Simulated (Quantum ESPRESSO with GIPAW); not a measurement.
# Solid-state NMR of Cs2SiF6 by GIPAW

Aim: the magnetic shielding of every site in Cs2SiF6.

Method: DFT, PBEsol, plane-wave PAW (pslibrary 1.0.0 recipes), scalar-relativistic, GIPAW; a patched development version of the program, in Quantum ESPRESSO with GIPAW 8.0dev (patched build).

### Step 1. The starting structure

It takes space group Fm-3m (No. 225, cubic). Conventional cell: a = 8.890 Å, b = 8.890 Å, c = 8.890 Å, α = 90.00°, β = 90.00°, γ = 90.00°. Nearest to Cs lie 12 F at 3.18 Å. Nearest to Si lie 6 F at 1.71 Å. F has 1 Si at 1.71 Å and 4 Cs at 3.18 Å nearest. Farther neighbours and most contacts between anions are not listed.

The cell is an entry of the Crystallography Open Database; it need not be the form that is stable at ambient conditions.

This structure had its atoms relaxed beforehand (DFT, PBEsol, plane-wave PAW (pslibrary 1.0.0 recipes), Quantum ESPRESSO with GIPAW), starting from the database entry, since shieldings follow bond lengths closely.

### Step 2. The SCF step

First the ground state. The response equations take the occupied wavefunctions as exact, so conv_thr is set much tighter than for an energy. No empty states are asked for: the response is solved without them. The mesh has a spacing of 0.41 Å⁻¹ at most. The PAW files were made with ld1.x from the pslibrary 1.0.0 recipes, with GIPAW reconstruction switched on (the recipe of F and Cs slightly mended, as the packaged one fails to give a sound file).

Input file scf.in:

```
&control
  calculation = 'scf'
  prefix = 'x'
  outdir = './tmp/'
  pseudo_dir = './'
/
&system
  ibrav = 0
  nat = 9
  ntyp = 3
  ecutwfc = 55
  ecutrho = 330
  nbnd = 32
/
&electrons
  conv_thr = 1.0d-10
  mixing_beta = 0.7
  electron_maxstep = 100
/
ATOMIC_SPECIES
  Cs 132.905 Cs.pbesol-spnd-kjpaw_psl.1.0.0-gipaw.UPF
  Si 28.085 Si.pbesol-n-kjpaw_psl.1.0.0-gipaw.UPF
  F 18.998 F.pbesol-n-kjpaw_psl.1.0.0-gipaw.UPF
CELL_PARAMETERS angstrom
  0.00000000 4.44500000 4.44500000
  4.44500000 0.00000000 4.44500000
  4.44500000 4.44500000 0.00000000
ATOMIC_POSITIONS crystal
  Cs 0.75000000 0.75000000 0.75000000
  Cs 0.25000000 0.25000000 0.25000000
  Si -0.00000000 0.00000000 0.00000000
  F 0.80753328 0.80753328 0.19246672
  F 0.19246672 0.19246672 0.80753328
  F 0.80753328 0.19246672 0.80753328
  F 0.19246672 0.80753328 0.80753328
  F 0.19246672 0.80753328 0.19246672
  F 0.80753328 0.19246672 0.19246672
K_POINTS automatic
  3 3 3 0 0 0
```

Started as:

```bash
> mpirun -np 4 pw.x -nk 4 -in scf.in > scf.out
```

The program printed:

```text
using ibrav=0 with symmetry is DISCOURAGED, use correct ibrav instead

     bravais-lattice index     =            0
     lattice parameter (alat)  =      11.8792  a.u.
     unit-cell volume          =    1185.3371 (a.u.)^3
     number of atoms/cell      =            9
     number of atomic types    =            3
     number of electrons       =        64.00
     number of Kohn-Sham states=           32
     kinetic-energy cutoff     =      55.0000  Ry
     charge density cutoff     =     330.0000  Ry
     scf convergence threshold =      1.0E-10
     mixing beta               =       0.7000
     number of iterations used =            8  plain     mixing
     Exchange-correlation= SLA-PW-PSX-PSC
                           (   1   4  10   8   0   0   0)
[...]
Cs                9.00   132.90500     Cs( 1.00)
     Si                4.00    28.08500     Si( 1.00)
     F                 7.00    18.99800     F ( 1.00)

     48 Sym. Ops., with inversion, found
[...]
number of k points=     4
[...]
Dense  grid:   120021 G-vectors     FFT dimensions: (  72,  72,  72)

     Smooth grid:    65427 G-vectors     FFT dimensions: (  60,  60,  60)

     Check: negative core charge=   -0.000002

     Initial potential from superposition of free atoms

     starting charge      63.9214, renormalised to      64.0000
     Starting wfcs are   38 randomized atomic wfcs

     Self-consistent Calculation

     iteration #  1     ecut=    55.00 Ry     beta= 0.70
     Davidson diagonalization with overlap
     ethr =  1.00E-02,  avg # of iterations =  2.0

     total energy              =   -1217.93288427 Ry
     estimated scf accuracy    <       0.82499048 Ry

     iteration #  2     ecut=    55.00 Ry     beta= 0.70
     Davidson diagonalization with overlap
     ethr =  1.29E-03,  avg # of iterations =  3.0

     total energy              =   -1218.19248905 Ry
     estimated scf accuracy    <       0.65321779 Ry

     iteration #  3     ecut=    55.00 Ry     beta= 0.70
     Davidson diagonalization with overlap
     ethr =  1.02E-03,  avg # of iterations =  2.0

     total energy              =   -1218.30613040 Ry
     estimated scf accuracy    <       0.00586786 Ry

[...]
total energy              =   -1218.31048877 Ry
[...]
iteration # 10     ecut=    55.00 Ry     beta= 0.70
     Davidson diagonalization with overlap
     ethr =  2.18E-12,  avg # of iterations =  5.8

     total energy              =   -1218.31048877 Ry
     estimated scf accuracy    <          5.7E-10 Ry

     iteration # 11     ecut=    55.00 Ry     beta= 0.70
     Davidson diagonalization with overlap
     ethr =  8.85E-13,  avg # of iterations =  2.8

     End of self-consistent calculation
     [one-electron energies left out]

!    total energy              =   -1218.31048877 Ry
     total all-electron energy =    -32910.715416 Ry
     estimated scf accuracy    <          2.0E-12 Ry

     The total energy is the sum of the following terms:
     one-electron contribution =    -239.09518630 Ry
     hartree contribution      =     156.56174485 Ry
     xc contribution           =    -105.49069630 Ry
     ewald contribution        =    -218.03585735 Ry
     one-center paw contrib.   =    -812.25049368 Ry

     convergence has been achieved in  11 iterations
[...]
JOB DONE.
```

Run time: 19 s. Hardware: 4 MPI ranks of Arm Neoverse V2, shared host; peak memory 0.92 GiB.

It converged in 11 cycles to an estimated accuracy of 2e-12 Ry, on 4 irreducible k-points.

### Step 3. Magnetic response

A uniform field breaks periodicity, so gipaw.x applies it as a wave of small q and takes the limit. It solves for the first-order states, builds the induced current and gets the field at each nucleus by Biot–Savart; the PAW spheres add what the smooth waves miss near the nuclei. pawproj makes the reconstruction use the PAW data sets' own projectors.

Input file nmr.in:

```
&inputgipaw
  job = 'nmr'
  prefix = 'x'
  tmp_dir = './tmp/'
  restart_mode = 'from_scratch'
  verbosity = 'low'
  q_gipaw = 0.01
  spline_ps = .true.
  conv_threshold = 1.0d-11
  use_nmr_macroscopic_shape = .false.
  pawproj(1) = .true.
  pawproj(2) = .true.
  pawproj(3) = .true.
/
```

Started as:

```bash
> mpirun -np 4 gipaw.x -in nmr.in > nmr.out
```

The program printed:

```text
[banner, memory and clock lines left out]
[a note of our patched build left out]

     Parallelizing q-star over 1 images

     IMPORTANT: XC functional enforced from input :
     Exchange-correlation= PBESOL
                           (   1   4  10   8   0   0   0)
     Any further DFT definition will be discarded
     Please, verify this is what you really want

     Check: negative core charge=   -0.000002
[...]
projs nearly linearly dependent: l=0  n1,n2= 1, 2  s=  0.99599683
[...]
alpha_pv=     43.0625 eV

     spline_ps is .false., expect some extrapolation errors

     q-space interpolation up to    66.00 Rydberg

     GIPAW job: nmr
     NMR macroscopic correction: no
[...]
Computing the magnetic susceptibility     isolve=0    ethr=  0.1000E-10
     Starting from scratch
     k-point #    1 of     4      pool #  1    cpu time:       1.4
[...]
End of magnetic susceptibility calculation

     f-sum rule (1st term):
           -59.9488          0.0000          0.0000
             0.0000        -59.9488          0.0000
             0.0000          0.0000        -59.9488

     f-sum rule (2nd term):
            -1.9487          0.0000          0.0000
             0.0000         -1.9487          0.0000
             0.0000          0.0000         -1.9487

     f-sum rule (should be   -61.8802):
           -61.8975          0.0000          0.0000
             0.0000        -61.8975          0.0000
             0.0000          0.0000        -61.8975

[... susceptibilities left out ...]
     Contributions to the NMR chemical shifts: -------------------------------

     Macroscopic shape contribution in ppm:                    0.00
             0.0000          0.0000          0.0000
             0.0000          0.0000          0.0000
             0.0000          0.0000          0.0000

     Core contribution in ppm:

     Atom  1  Cs  pos: (  1.060660  1.060660  1.060660)  core sigma:        5983.18
     Atom  2  Cs  pos: (  0.353553  0.353553  0.353553)  core sigma:        5983.18
     Atom  3  Si  pos: (  0.000000  0.000000  0.000000)  core sigma:         836.91
     Atom  4  F   pos: (  0.707107  0.707107  1.142025)  core sigma:         305.83
     Atom  5  F   pos: (  0.707107  0.707107  0.272189)  core sigma:         305.83
     Atom  6  F   pos: (  0.707107  1.142025  0.707107)  core sigma:         305.83
     Atom  7  F   pos: (  1.142025  0.707107  0.707107)  core sigma:         305.83
     Atom  8  F   pos: (  0.707107  0.272189  0.707107)  core sigma:         305.83
     Atom  9  F   pos: (  0.272189  0.707107  0.707107)  core sigma:         305.83

     Bare contribution in ppm:

     Atom  1  Cs  pos: (  1.060660  1.060660  1.060660)  bare sigma:          98.55
[...]
Atom  2  Cs  pos: (  0.353553  0.353553  0.353553)  bare sigma:          98.55
[...]
Atom  3  Si  pos: (  0.000000  0.000000  0.000000)  bare sigma:         -25.87
[...]
Atom  4  F   pos: (  0.707107  0.707107  1.142025)  bare sigma:          82.29
[...]
Atom  5  F   pos: (  0.707107  0.707107  0.272189)  bare sigma:          82.29
[...]
Atom  6  F   pos: (  0.707107  1.142025  0.707107)  bare sigma:          82.29
[...]
Atom  7  F   pos: (  1.142025  0.707107  0.707107)  bare sigma:          82.29
[...]
Atom  8  F   pos: (  0.707107  0.272189  0.707107)  bare sigma:          82.29
[...]
Atom  9  F   pos: (  0.272189  0.707107  0.707107)  bare sigma:          82.29
[...]
Diamagnetic contribution in ppm:

     Atom  1  Cs  pos: (  1.060660  1.060660  1.060660)  dia sigma:         -22.59
[...]
Atom  2  Cs  pos: (  0.353553  0.353553  0.353553)  dia sigma:         -22.59
[...]
Atom  3  Si  pos: (  0.000000  0.000000  0.000000)  dia sigma:           1.60
[...]
Atom  4  F   pos: (  0.707107  0.707107  1.142025)  dia sigma:          43.21
[...]
Atom  5  F   pos: (  0.707107  0.707107  0.272189)  dia sigma:          43.21
[...]
Atom  6  F   pos: (  0.707107  1.142025  0.707107)  dia sigma:          43.21
[...]
Atom  7  F   pos: (  1.142025  0.707107  0.707107)  dia sigma:          43.21
[...]
Atom  8  F   pos: (  0.707107  0.272189  0.707107)  dia sigma:          43.21
[...]
Atom  9  F   pos: (  0.272189  0.707107  0.707107)  dia sigma:          43.21
[...]
Paramagnetic contribution in ppm:

     Atom  1  Cs  pos: (  1.060660  1.060660  1.060660)  para sigma:       -3002.80
[...]
Atom  2  Cs  pos: (  0.353553  0.353553  0.353553)  para sigma:       -3002.80
[...]
Atom  3  Si  pos: (  0.000000  0.000000  0.000000)  para sigma:        -319.63
[...]
Atom  4  F   pos: (  0.707107  0.707107  1.142025)  para sigma:         123.72
[...]
Atom  5  F   pos: (  0.707107  0.707107  0.272189)  para sigma:         123.72
[...]
Atom  6  F   pos: (  0.707107  1.142025  0.707107)  para sigma:         123.72
[...]
Atom  7  F   pos: (  1.142025  0.707107  0.707107)  para sigma:         123.72
[...]
Atom  8  F   pos: (  0.707107  0.272189  0.707107)  para sigma:         123.72
[...]
Atom  9  F   pos: (  0.272189  0.707107  0.707107)  para sigma:         123.72
[...]
Paramagnetic US occ-occ contribution in ppm:

     Atom  1  Cs  pos: (  1.060660  1.060660  1.060660)  para_oo sigma:          -4.07
[...]
Atom  2  Cs  pos: (  0.353553  0.353553  0.353553)  para_oo sigma:          -4.07
[...]
Atom  3  Si  pos: (  0.000000  0.000000  0.000000)  para_oo sigma:          -2.45
[...]
Atom  4  F   pos: (  0.707107  0.707107  1.142025)  para_oo sigma:          -1.47
[...]
Atom  5  F   pos: (  0.707107  0.707107  0.272189)  para_oo sigma:          -1.47
[...]
Atom  6  F   pos: (  0.707107  1.142025  0.707107)  para_oo sigma:          -1.47
[...]
Atom  7  F   pos: (  1.142025  0.707107  0.707107)  para_oo sigma:          -1.47
[...]
Atom  8  F   pos: (  0.707107  0.272189  0.707107)  para_oo sigma:          -1.47
[...]
Atom  9  F   pos: (  0.272189  0.707107  0.707107)  para_oo sigma:          -1.47
[...]
Paramagnetic US L_R Q_R contribution in ppm:

     Atom  1  Cs  pos: (  1.060660  1.060660  1.060660)  para_lq sigma:        2585.51
[...]
Atom  2  Cs  pos: (  0.353553  0.353553  0.353553)  para_lq sigma:        2585.51
[...]
Atom  3  Si  pos: (  0.000000  0.000000  0.000000)  para_lq sigma:          -7.84
[...]
Atom  4  F   pos: (  0.707107  0.707107  1.142025)  para_lq sigma:        -305.48
[...]
Atom  5  F   pos: (  0.707107  0.707107  0.272189)  para_lq sigma:        -305.48
[...]
Atom  6  F   pos: (  0.707107  1.142025  0.707107)  para_lq sigma:        -305.48
[...]
Atom  7  F   pos: (  1.142025  0.707107  0.707107)  para_lq sigma:        -305.48
[...]
Atom  8  F   pos: (  0.707107  0.272189  0.707107)  para_lq sigma:        -305.48
[...]
Atom  9  F   pos: (  0.272189  0.707107  0.707107)  para_lq sigma:        -305.48
[...]
Total NMR chemical shifts in ppm: ---------------------------------------
     (adopting the Simpson convention for anisotropy and asymmetry)-----------

     Atom  1  Cs  pos: (  1.060660  1.060660  1.060660)  Total sigma:        5637.77
          5637.7705         -0.0000          0.0000
            -0.0000       5637.7705         -0.0000
             0.0000         -0.0000       5637.7705

     Cs      1    anisotropy:      0.00    eta:    0.0000
[...]
Atom  2  Cs  pos: (  0.353553  0.353553  0.353553)  Total sigma:        5637.77
[... its tensor is left out ...]
     Atom  3  Si  pos: (  0.000000  0.000000  0.000000)  Total sigma:         482.72
           482.7151         -0.0000          0.0000
            -0.0000        482.7151         -0.0000
            -0.0000          0.0000        482.7151

     Si      3    anisotropy:      0.00    eta:    0.0000
[...]
Atom  4  F   pos: (  0.707107  0.707107  1.142025)  Total sigma:         248.10
           231.3265         -0.0000         -0.0000
            -0.0000        231.3265         -0.0000
            -0.0000          0.0000        281.6502

     F       4    anisotropy:     50.32    eta:    0.0000
[...]
Atom  5  F   pos: (  0.707107  0.707107  0.272189)  Total sigma:         248.10
[... its tensor is left out ...]
     Atom  6  F   pos: (  0.707107  1.142025  0.707107)  Total sigma:         248.10
[... its tensor is left out ...]
     Atom  7  F   pos: (  1.142025  0.707107  0.707107)  Total sigma:         248.10
[... its tensor is left out ...]
     Atom  8  F   pos: (  0.707107  0.272189  0.707107)  Total sigma:         248.10
[... its tensor is left out ...]
     Atom  9  F   pos: (  0.272189  0.707107  0.707107)  Total sigma:         248.10
[... its tensor is left out ...]
```

Elapsed: 2 min, on 4 MPI ranks; peak memory 0.58 GiB.

The f-sum rule is met to 0.017 of 61.9 (0.03 %). Converged shieldings require that this miss be small, but a small miss does not prove them.

From the symmetric part of each tensor, with principal values σ11 ≤ σ22 ≤ σ33: σ_iso is their mean, the span is σ33 − σ11 and the skew 3(σ_iso − σ22)/span. (gipaw.x prints an anisotropy in another convention.)

| site | atom no. | atoms in cell | σ_iso (ppm) | span (ppm) | skew |
| --- | --- | --- | --- | --- | --- |
| Cs | 1 | 2 | 5638 | 0 | - |
| Si | 3 | 1 | 482.7 | 0.0 | - |
| F | 4 | 6 | 248.1 | 50.3 | 1.00 |

The macroscopic shape term is switched off. For a spherical sample the valence susceptibility of this run would add about 8 ppm to every site, a rough estimate, since the susceptibility converges slowly and lacks part of the PAW terms. Differences within the crystal don't depend on it, but shieldings of different compounds can't be compared to better than a few ppm without it.

Cs and Si sit on cubic site symmetry, where the tensor must be isotropic. An axis of order three or more runs through F, so two principal values coincide and the skew is ±1. In this run the largest span is that of F (site symmetry 4mm), with principal values 231.3, 231.3 and 281.6 ppm. On F the most shielded direction lies along its short bond to Si: a field along the bond can't mix the bonding orbital with those across it, so the paramagnetic term is smallest there.

### Step 4. Sites, surroundings and shifts

Covalently bonded atoms count as neighbours within 1.18 times the sum of their radii. Otherwise a cation's neighbours lie within 1.2 times its shortest bond (1.3 for large cations, each anion's radius taken off where they differ), and an anion's are the cations that count it.

| site | atom no. | atoms in cell | surroundings | bonds (Å) | σ_iso (ppm) |
| --- | --- | --- | --- | --- | --- |
| Cs | 1 | 2 | CsF12 | 3.184 | 5638 |
| Si | 3 | 1 | SiF6 | 1.711 | 482.7 |
| F | 4 | 6 | bound to SiCs4 | 1.71 to 3.18 | 248.1 |

Simulated spectrum: 19F MAS at 30 kHz, 16.4 T (657.3 MHz), lines broadened by 2 ppm; the axis counts ppm from the isotropic position of F, as −Δσ; rigid lattice, with dipolar and J couplings left out. Lines over 1.5 % of the strongest (ppm: area): 45.6: 0.04, 0.0: 1.00, -45.6: 0.03. Spinning sidebands lie 45.6 ppm apart.

### Step 5. Summary of results

```json
{"29Si shielding without shape term": "482.7 ppm", "19F shielding without shape term": "248.1 ppm", "133Cs shielding without shape term": "5638 ppm"}
```

29Si has one site (SiF6), with isotropic shielding 482.7 ppm (shape term left out). A shift needs a reference, δ = σ_ref − σ, fixed on measured compounds; for 29Si of this kind at this level too few were at hand, or they scattered too widely about a line, so none is given. No sound run at another cutoff or mesh is at hand, so convergence rests on the f-sum rule and on experience with these files. Spin-orbit coupling is missing, which matters for Cs. The scalar-relativistic files are used with non-relativistic response operators, which weighs most on the heavy atoms' own shieldings. Groups such as SiF6 often reorient fast at room temperature, which averages anisotropies and couplings that this rigid-lattice calculation keeps whole. This build of gipaw.x prints that it is not audited and that its numbers are no references by themselves. It also reports spline_ps as false although the input sets it; why was not traced.

[Banner, clock, file and message-heading lines were taken out of the pw.x and gipaw.x logs.]

[Logs are printed without paths, hosts, clocks, repeated set-up lines and the standing remarks that a program may print on its own settings, such as how far it seeks lower states.]

[Hosts, paths, dates, database ids (printed as entryN), source tags and the programs' standing remarks are cut or masked in the printed files.]

[Where no reference line passes its bar on scatter, no shift is given, so a measured shift of this compound may stand uncompared.]
